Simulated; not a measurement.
# Fermi-contact shifts in KMnF3

Aim: the shifts that the unpaired electrons of Mn give to the NMR lines of 19F and 39K in KMnF3 at 320 K.

Main program and level: unnamed code; DFT, PBEsol+U, plane-wave PAW, default files (PAW set soft_2), collinear spin, scalar-relativistic.

## 1. Starting point

Symmetry: Imma, No. 74, orthorhombic system. Conventional cell: a = 5.893 Å, b = 8.320 Å, c = 5.930 Å, α = 90.00°, β = 90.00°, γ = 90.00°. Nearest to Mn lie 6 F at 2.11 Å. Nearest to K lie 12 F at 2.64 to 3.29 Å. Nearest to F lie 2 Mn at 2.11 Å and 4 K at 2.76 to 3.15 Å. Nearest to F lie 2 Mn at 2.11 Å and 4 K at 2.64 to 3.29 Å. Farther neighbours and most contacts between anions are not listed.

The cell is a computed entry of the Materials Project; it need not be the form that is stable at ambient conditions. The atoms were relaxed beforehand at this level of theory at fixed cell, with all moments parallel.

## 2. The ferromagnetic state

The hyperfine field is read from the state with all Mn moments parallel, which stands for the saturated paramagnet. A Hubbard U holds the open shell closer to the ion than the plain functional does, which changes how much spin reaches the ligands.

The input, input.yaml:

```yaml
crystal:
  lattice:
    - [-2.94640425, 4.16019194, 2.96504351]
    - [2.94640425, -4.16019194, 2.96504351]
    - [2.94640425, 4.16019194, -2.96504351]
  atoms:
    - { symbol: Mn, position: [0.5, 0.5, 0.0], spin: 5.0 }
    - { symbol: Mn, position: [0.0, 0.5, 0.5], spin: 5.0 }
    - { symbol: K, position: [0.2546204884, 0.0046204884, 0.25] }
    - { symbol: K, position: [0.7453795116, 0.9953795116, 0.75] }
    - { symbol: F, position: [0.2814077937, 0.5, 0.2814077937] }
    - { symbol: F, position: [0.7185922063, 0.0, 0.2185922063] }
    - { symbol: F, position: [0.7185922063, 0.5, 0.7185922063] }
    - { symbol: F, position: [0.2814077937, 0.0, 0.7814077937] }
    - { symbol: F, position: [0.1913386978, 0.4413386978, 0.75] }
    - { symbol: F, position: [0.8086613022, 0.5586613022, 0.25] }
magnetization:
  spin_polarized: true
kpoints:
  mp_grid: { grid: [5, 5, 5] }
scf:
  lower_state_search: "off"
  occupations: { method: fermi_dirac, width: 0.02 }
hamiltonian:
  xc: pbesol
  hubbard: [{ species: Mn, l: d, u_eff: 3.9 }]
output:
  efg:
    contact_densities: true
    quadrupole_moments_barn: { Mn: 0.33, K: 0.0603 }
  forces: false
  write_density: true
  write_potential: true
  elf: true
  volumetric_format: npy
```

Launch:

```console
> dft run input.yaml --threads 4 --pin off --max-ram 8192MiB --backend cpu --events-out ev --progress --plain --runs-dir out
```

Numbers of over 12 decimals in the logs are rounded to 6 here.

The log of the run:

```text
[a pick of lines, long numbers rounded; other set-up, energy and force rows are left out]
Functional definition: PBEsol
Crystal: 10 atoms, lattice volume = 145.377 Å³
Basis set: ecut = 420 eV, 2773 PW (Γ)
Symmetry: 8 space group operations
Magnetic group: BNS 74.554 (UNI 652), of the structure as read, at distance tolerance 5.3e-5 Å
k-points: 27 of 125
Functional: x = pbesol(κ = 0.804, μ = 0.123457), c = pbesol(β = 0.046)
SCF iter   1: F=—  HF=-15606.540967 eV  |F-HF|=—  |Δ(HF+E_count)|=         —  Δρ=3.71e-1 (↑1.57e-1 ↓3.71e-1)  dr2=3.76e2  dr2_m=2.04e1  M=5.564 μB ∫|m|=5.564 μB  β_m=0.30  ethr=3.10e-3  ⟨swp⟩=7.5  Hψ=13227  notcnv=0  defer=13
preconditioner: auto → Kerker (q_TF=auto, 2.519 Å⁻¹)  [metal: Δε(μ)=0.003 eV  Ē_g=13.105 eV  σ=0.020 eV  W_gap=0.04  n_scr=50 (ndim 8)  ℏωp=25.8 eV  f_vac=0.007  D(μ)=23.47/eV (n_scr^D=390)]
SCF iter   2: F=—  HF=-15580.854288 eV  |F-HF|=—  |Δ(HF+E_count)|=    2.57e1  Δρ=4.58e-2 (↑4.56e-2 ↓4.58e-2)  dr2=6.32e0  dr2_m=9.98e-2  M=10.000 μB ∫|m|=10.002 μB  β_m=0.30  ethr=3.10e-3  ⟨swp⟩=5.4  Hψ=10478  notcnv=0  defer=309
preconditioner: auto → Resta (q_TF=auto, 2.519 Å⁻¹)  ε∞=3.8  [insulator: Δε(μ)=1.802 eV  Ē_g=15.504 eV  σ=0.020 eV  W_gap=1.00  n_scr=50 (ndim 8)  ℏωp=25.8 eV  f_vac=0.004  D(μ)=0.00/eV (n_scr^D=0)  ε∞_Penn≈3.8]
SCF iter   3: F=—  HF=-15579.458296 eV  |F-HF|=—  |Δ(HF+E_count)|=    1.40e0  Δρ=2.74e-2 (↑2.30e-2 ↓2.74e-2)  dr2=2.26e0  dr2_m=8.33e-2  M=10.000 μB ∫|m|=10.003 μB  β_m=0.30  ethr=3.10e-3  ⟨swp⟩=3.2  Hψ=6819  notcnv=0  defer=342
SCF iter   4: F=—  HF=-15579.249286 eV  |F-HF|=—  |Δ(HF+E_count)|=   2.09e-1  Δρ=1.68e-2 (↑1.34e-2 ↓1.68e-2)  dr2=9.62e-1  dr2_m=7.16e-2  M=10.000 μB ∫|m|=10.004 μB  β_m=0.50  ethr=2.51e-3  ⟨swp⟩=2.9  Hψ=5173  notcnv=0  defer=348
SCF iter   5: F=—  HF=-15579.415609 eV  |F-HF|=—  |Δ(HF+E_count)|=   1.66e-1  Δρ=6.07e-3 (↑4.61e-3 ↓6.07e-3)  dr2=1.48e-1  dr2_m=7.43e-3  M=10.000 μB ∫|m|=10.005 μB  β_m=0.65  ethr=1.07e-3  ⟨swp⟩=3.3  Hψ=6345  notcnv=0  defer=343
SCF iter   6: F=—  HF=-15579.459064 eV  |F-HF|=—  |Δ(HF+E_count)|=   4.35e-2  Δρ=2.11e-3 (↑2.11e-3 ↓1.72e-3)  dr2=1.53e-2  dr2_m=2.70e-4  M=10.000 μB ∫|m|=10.005 μB  β_m=0.75  ethr=1.64e-4  ⟨swp⟩=3.8  Hψ=6392  notcnv=0  defer=343
SCF iter   7: F=—  HF=-15579.460026 eV  |F-HF|=—  |Δ(HF+E_count)|=   9.62e-4  Δρ=9.49e-4 (↑9.49e-4 ↓9.09e-4)  dr2=3.31e-3  dr2_m=5.98e-5  M=10.000 μB ∫|m|=10.004 μB  β_m=0.70  ethr=1.70e-5  ⟨swp⟩=3.5  Hψ=5364  notcnv=0  defer=342
SCF iter   8: F=—  HF=-15579.459963 eV  |F-HF|=—  |Δ(HF+E_count)|=   6.26e-5  Δρ=2.35e-4 (↑2.35e-4 ↓2.06e-4)  dr2=2.56e-4  dr2_m=1.51e-6  M=10.000 μB ∫|m|=10.004 μB  β_m=0.85  ethr=3.68e-6  ⟨swp⟩=2.5  Hψ=5388  notcnv=0  defer=342
SCF iter   9: F=—  HF=-15579.460209 eV  |F-HF|=—  |Δ(HF+E_count)|=   2.46e-4  Δρ=3.44e-5 (↑3.12e-5 ↓3.44e-5)  dr2=3.05e-6  dr2_m=5.80e-7  M=10.000 μB ∫|m|=10.004 μB  β_m=0.91  ethr=2.84e-7  ⟨swp⟩=2.1  Hψ=5092  notcnv=0  defer=342
SCF iter  10: F=—  HF=-15579.460213 eV  |F-HF|=—  |Δ(HF+E_count)|=   3.91e-6  Δρ=2.17e-5 (↑2.17e-5 ↓1.27e-5)  dr2=7.84e-7  dr2_m=8.24e-8  M=10.000 μB ∫|m|=10.004 μB  β_m=0.93  ethr=3.39e-9  ⟨swp⟩=2.0  Hψ=5891  notcnv=0  defer=342
SCF iter  11: F=—  HF=-15579.460213 eV  |F-HF|=—  |Δ(HF+E_count)|=   1.24e-7  Δρ=1.21e-5 (↑1.21e-5 ↓1.15e-5)  dr2=4.44e-7  dr2_m=3.51e-9  M=10.000 μB ∫|m|=10.004 μB  β_m=0.75  ethr=8.71e-10  ⟨swp⟩=2.0  Hψ=4786  notcnv=0  defer=342
SCF iter  12: F=-15579.460213 eV  HF=-15579.460213 eV  |F-HF|=5.92e-9  |Δ(HF+E_count)|=   9.68e-8  Δρ=1.29e-6 (↑1.29e-6 ↓8.96e-7)  dr2=4.35e-9  dr2_m=3.07e-10  M=10.000 μB ∫|m|=10.004 μB  ethr=1.11e-10  ⟨swp⟩=10.1  Hψ=14270  notcnv=0
SCF 1 converged in 12 iterations: F = -15579.460213 eV  dr2 = 4.35e-9
SCF converged after 12 iterations
Magnetization: 10.0000 μB (50.0000 up, 40.0000 down)
Absolute magnetization: 10.0042 μB (∫|ρ↑−ρ↓|, with the PAW one-centre terms)
Per-site moments (μB) at R_I (Å): [(4.218006, 0.868847), (4.218006, 0.868847), (0.000701058, 1.090888), (0.000701058, 1.090888), (0.052321, 0.868847), (0.052321, 0.868847), (0.052321, 0.868847), (0.052321, 0.868847), (0.052107, 0.869956), (0.052107, 0.869956)]
Free energy (F): -15579.460213 eV
Fermi energy:    7.241663 eV
--- PAW observables at the nuclei: V_zz in 10²¹ V/m², potentials from the cell's mean, atoms counted from 1 ---
  atom   1  Mn V_zz =    -0.283928   η = 0.7539   by run symmetry: allowed   C_q = -2.2656 MHz
            electrostatic potential = -3025.827368 V   contact ρ = 87570.742669 e/Å³   contact ρ_s (e/Å³): all electrons -4.578195, valence +5.508341
  atom   2  Mn V_zz =    -0.283928   η = 0.7539   by run symmetry: allowed   C_q = -2.2656 MHz
            electrostatic potential = -3025.827368 V   contact ρ = 87570.742669 e/Å³   contact ρ_s (e/Å³): all electrons -4.578195, valence +5.508341
  atom   3  K  V_zz =    -0.728066   η = 0.3174   by run symmetry: allowed   C_q = -1.0616 MHz
            electrostatic potential = -2065.605755 V   contact ρ = 34664.946130 e/Å³   contact ρ_s (e/Å³): all electrons -0.009330, valence -0.008476
  atom   4  K  V_zz =    -0.728066   η = 0.3174   by run symmetry: allowed   C_q = -1.0616 MHz
            electrostatic potential = -2065.605755 V   contact ρ = 34664.946130 e/Å³   contact ρ_s (e/Å³): all electrons -0.009330, valence -0.008476
  atom   5  F  V_zz =    +6.349687   η = 0.0013   by run symmetry: allowed
            electrostatic potential = -736.690257 V   contact ρ = 3109.132543 e/Å³   contact ρ_s (e/Å³): all electrons +0.867001, valence +1.004753
  atom   6  F  V_zz =    +6.349687   η = 0.0013   by run symmetry: allowed
            electrostatic potential = -736.690257 V   contact ρ = 3109.132543 e/Å³   contact ρ_s (e/Å³): all electrons +0.867001, valence +1.004753
  atom   7  F  V_zz =    +6.349687   η = 0.0013   by run symmetry: allowed
            electrostatic potential = -736.690257 V   contact ρ = 3109.132543 e/Å³   contact ρ_s (e/Å³): all electrons +0.867001, valence +1.004753
  atom   8  F  V_zz =    +6.349687   η = 0.0013   by run symmetry: allowed
            electrostatic potential = -736.690257 V   contact ρ = 3109.132543 e/Å³   contact ρ_s (e/Å³): all electrons +0.867001, valence +1.004753
  atom   9  F  V_zz =    +6.340809   η = 0.0217   by run symmetry: allowed
            electrostatic potential = -736.722377 V   contact ρ = 3109.141385 e/Å³   contact ρ_s (e/Å³): all electrons +0.859401, valence +0.996433
  atom  10  F  V_zz =    +6.340809   η = 0.0217   by run symmetry: allowed
            electrostatic potential = -736.722377 V   contact ρ = 3109.141385 e/Å³   contact ρ_s (e/Å³): all electrons +0.859401, valence +0.996433
--- Band table (eV; the first three rows and the last of 54) ---
  k-point 0 ↑: bands = ["-74.2266", "-74.2265", "-43.1297", "-43.1275", "-43.1233", "-43.1218", "-43.1195", "-43.1180", "-22.8449", "-22.8089", "-17.0313", "-16.6991", "-16.6888", "-16.6811", "-16.6602", "-16.6401", "-6.5600", "-6.5276", "-6.5133", "-6.4060", "-6.4002", "-6.3992", "-1.0095", "-0.6930", "-0.6739", "0.2483", "0.2762", "0.2831", "0.4567", "0.5329", "0.5422", "2.0229", "2.1026", "2.1617", "2.2665", "2.2768", "2.2970", "2.3010", "2.3155", "2.4192", "2.4290", "2.5666", "2.6723", "3.0667", "3.1937", "3.8158", "3.8455", "3.9279", "5.8962", "5.9154", "8.5237", "12.3245", "12.4408", "12.5221", "12.6571", "12.9307", "14.8185", "14.9263", "15.1027", "15.2161"]
  k-point 1 ↑: bands = ["-74.2266", "-74.2265", "-43.1295", "-43.1277", "-43.1231", "-43.1218", "-43.1194", "-43.1182", "-22.8406", "-22.8122", "-17.0018", "-16.7026", "-16.6945", "-16.6903", "-16.6784", "-16.6487", "-6.5314", "-6.4957", "-6.4891", "-6.4063", "-6.4019", "-6.3889", "-0.8573", "-0.5990", "-0.5764", "0.2889", "0.3274", "0.3351", "0.3720", "0.3749", "0.4044", "1.6519", "1.6652", "1.7408", "2.0279", "2.1260", "2.1417", "2.3857", "2.4530", "2.4537", "2.7997", "2.8100", "2.8267", "3.4262", "3.5166", "3.7365", "3.7979", "3.9199", "5.6660", "5.6737", "9.0164", "12.2257", "12.6820", "12.8059", "12.8894", "13.1448", "14.7438", "14.7664", "14.9813", "15.2686"]
  k-point 2 ↑: bands = ["-74.2266", "-74.2266", "-43.1290", "-43.1283", "-43.1226", "-43.1221", "-43.1192", "-43.1187", "-22.8307", "-22.8203", "-16.9184", "-16.8026", "-16.6963", "-16.6934", "-16.6709", "-16.6599", "-6.4787", "-6.4588", "-6.4257", "-6.4228", "-6.4026", "-6.3729", "-0.4716", "-0.3397", "-0.3059", "-0.0202", "0.0157", "0.0670", "0.4669", "0.6105", "0.6381", "1.0046", "1.0734", "1.0912", "2.0338", "2.1101", "2.2148", "2.2634", "2.3176", "2.3438", "3.1289", "3.2084", "3.2143", "3.4609", "3.5177", "3.5368", "4.3201", "4.3650", "5.0700", "5.0857", "10.1882", "11.4683", "13.2905", "13.3549", "13.4310", "13.5473", "14.5519", "14.5564", "14.7157", "14.7767"]
  k-point 26 ↓: bands = ["-69.1641", "-69.1641", "-38.1608", "-38.1571", "-38.1535", "-38.1488", "-38.1484", "-38.1445", "-22.8272", "-22.8173", "-16.7808", "-16.6656", "-16.5824", "-16.5422", "-16.5227", "-16.4778", "-6.4388", "-6.4373", "-6.4292", "-6.3776", "-6.3701", "-6.3651", "0.0004", "0.3864", "0.8820", "0.9608", "0.9900", "1.0750", "1.1151", "1.4106", "1.7055", "1.8994", "1.9560", "1.9684", "2.0010", "2.1291", "2.1293", "2.2046", "2.2229", "2.5978", "10.6142", "10.8403", "10.8954", "10.9029", "10.9555", "11.1334", "11.2065", "11.2510", "11.3059", "12.1962", "12.4387", "12.8120", "12.9383", "13.4748", "13.9234", "13.9324", "14.4046", "14.7954", "15.0667", "15.2440"]
Occupation matrices written to <dir>
```

The job ended after 13 s (4 threads of Arm Neoverse V2, shared host; peak memory 0.81 GiB).

The cell holds 10.00 μB on 2 Mn, so S = 2.50. The contact field is B = (2μ₀/3) μB ρ_s, 7.769 T for 1 e/Å³, and A_iso = γB/(2πS) sums over all ions. The valence part leaves out the polarisation of the shells that the files keep in the core (H has none; for Li and Na most or all inner electrons count as valence):

```csv
site,atom,atoms in cell,links to Mn,field (T),valence part (T),A_iso (MHz)
F(1),5,4,bonded to 2 Mn at 2.11 Å,6.74,7.81,108
F(2),9,2,bonded to 2 Mn at 2.11 Å,6.68,7.74,107
K,3,2,8 Mn through links of 81 to 89° (14) and 95 to 99° (10),-0.0725,-0.0659,-0.0577
```

Spin density in the bc plane of the conventional cell at fractional x = 0.000, with atoms of Mn and K and F within 0.2 Å of it.

Values in e/Å³, 9 rows by 16 columns, each cell a mean:
```
0.0 0.0 0.0 0.0 0.0 0.0 0.0 0.0 0.0 0.0 0.0 0.0 0.0 0.0 0.0 0.0
0.0 0.0 0.0 0.0 0.0 0.0 0.0 0.0 0.0 0.0 0.0 0.0 0.0 0.0 0.0 0.0
0.1 0.0 0.0 0.0 0.0 0.0 0.0 0.1 0.1 0.0 0.0 0.0 0.0 0.0 0.0 0.1
1.7 0.3 0.0 0.0 0.1 0.0 0.2 1.2 1.7 0.3 0.0 0.0 0.0 0.0 0.2 1.2
5.9 0.9 0.1 0.0 0.0 0.0 0.4 4.0 5.9 0.9 0.0 0.0 0.1 0.0 0.4 4.0
0.8 0.2 0.0 0.0 0.0 0.0 0.1 0.6 0.8 0.2 0.0 0.0 0.0 0.0 0.1 0.6
0.0 0.0 0.0 0.0 0.0 0.0 0.0 0.0 0.0 0.0 0.0 0.0 0.0 0.0 0.0 0.0
0.0 0.0 0.0 0.0 0.0 0.0 0.0 0.0 0.0 0.0 0.0 0.0 0.0 0.0 0.0 0.0
0.0 0.0 0.0 0.0 0.0 0.0 0.0 0.0 0.0 0.0 0.0 0.0 0.0 0.0 0.0 0.0
```
Columns run along b (8.3 Å), rows up along c (5.9 Å), edges of the conventional cell, whose origin can differ from the input's. Atoms in or near the plane, at fractional coordinates: Mn at (0.00, 0.50), Mn at (0.50, 0.50), K at (0.25, 0.00), K at (0.75, 0.00), F at (0.75, 0.44), F at (0.25, 0.56).

## 3. Spin flips

Above the ordering point the moments are not free: their couplings set the Weiss constant, which scales every shift. Reversing one ion measures these couplings, and shows at once how much of each shift that ion sends.

input.yaml: that of step 2 with these lines changed.

```diff
@@ -6,4 +6,4 @@
   atoms:
-    - { symbol: Mn, position: [0.5, 0.5, 0.0], spin: 5.0 }
-    - { symbol: Mn, position: [0.0, 0.5, 0.5], spin: 5.0 }
+    - { symbol: Mn, position: [0.5, 0.5, 0.0], spin: -4.2 }
+    - { symbol: Mn, position: [0.0, 0.5, 0.5], spin: 4.2 }
     - { symbol: K, position: [0.2546204884, 0.0046204884, 0.25] }
@@ -31,5 +31 @@
   forces: false
-  write_density: true
-  write_potential: true
-  elf: true
-  volumetric_format: npy
```

The log of the run:

```text
[a pick of lines, long numbers rounded; other set-up, energy and force rows are left out]
[...]
atom   1  Mn V_zz =    -0.285728   η = 0.7496   by run symmetry: allowed   C_q = -2.2799 MHz
[...]
atom   2  Mn V_zz =    -0.285750   η = 0.7492   by run symmetry: allowed   C_q = -2.2801 MHz
[...]
atom   3  K  V_zz =    -0.727768   η = 0.3159   by run symmetry: allowed   C_q = -1.0611 MHz
[...]
atom   4  K  V_zz =    -0.727768   η = 0.3159   by run symmetry: allowed   C_q = -1.0611 MHz
[...]
atom   5  F  V_zz =    +6.452574   η = 0.0009   by run symmetry: allowed
[...]
atom   6  F  V_zz =    +6.452574   η = 0.0009   by run symmetry: allowed
[...]
atom   7  F  V_zz =    +6.452574   η = 0.0009   by run symmetry: allowed
[...]
atom   8  F  V_zz =    +6.452574   η = 0.0009   by run symmetry: allowed
[...]
atom   9  F  V_zz =    +6.445094   η = 0.0205   by run symmetry: allowed
[...]
atom  10  F  V_zz =    +6.445094   η = 0.0205   by run symmetry: allowed
[...]
Occupation matrices written to <dir>
```

Wall time 15 s (4 threads); peak memory 0.93 GiB; 58 s of CPU time.

(Part 1 of 2 ends here.)

[Logs are printed without paths, hosts, clocks, repeated set-up lines and the standing remarks that a program may print on its own settings, such as how far it seeks lower states.]

[Hosts, paths, dates, database ids (printed as entryN), source tags and the programs' standing remarks are cut or masked in the printed files.]
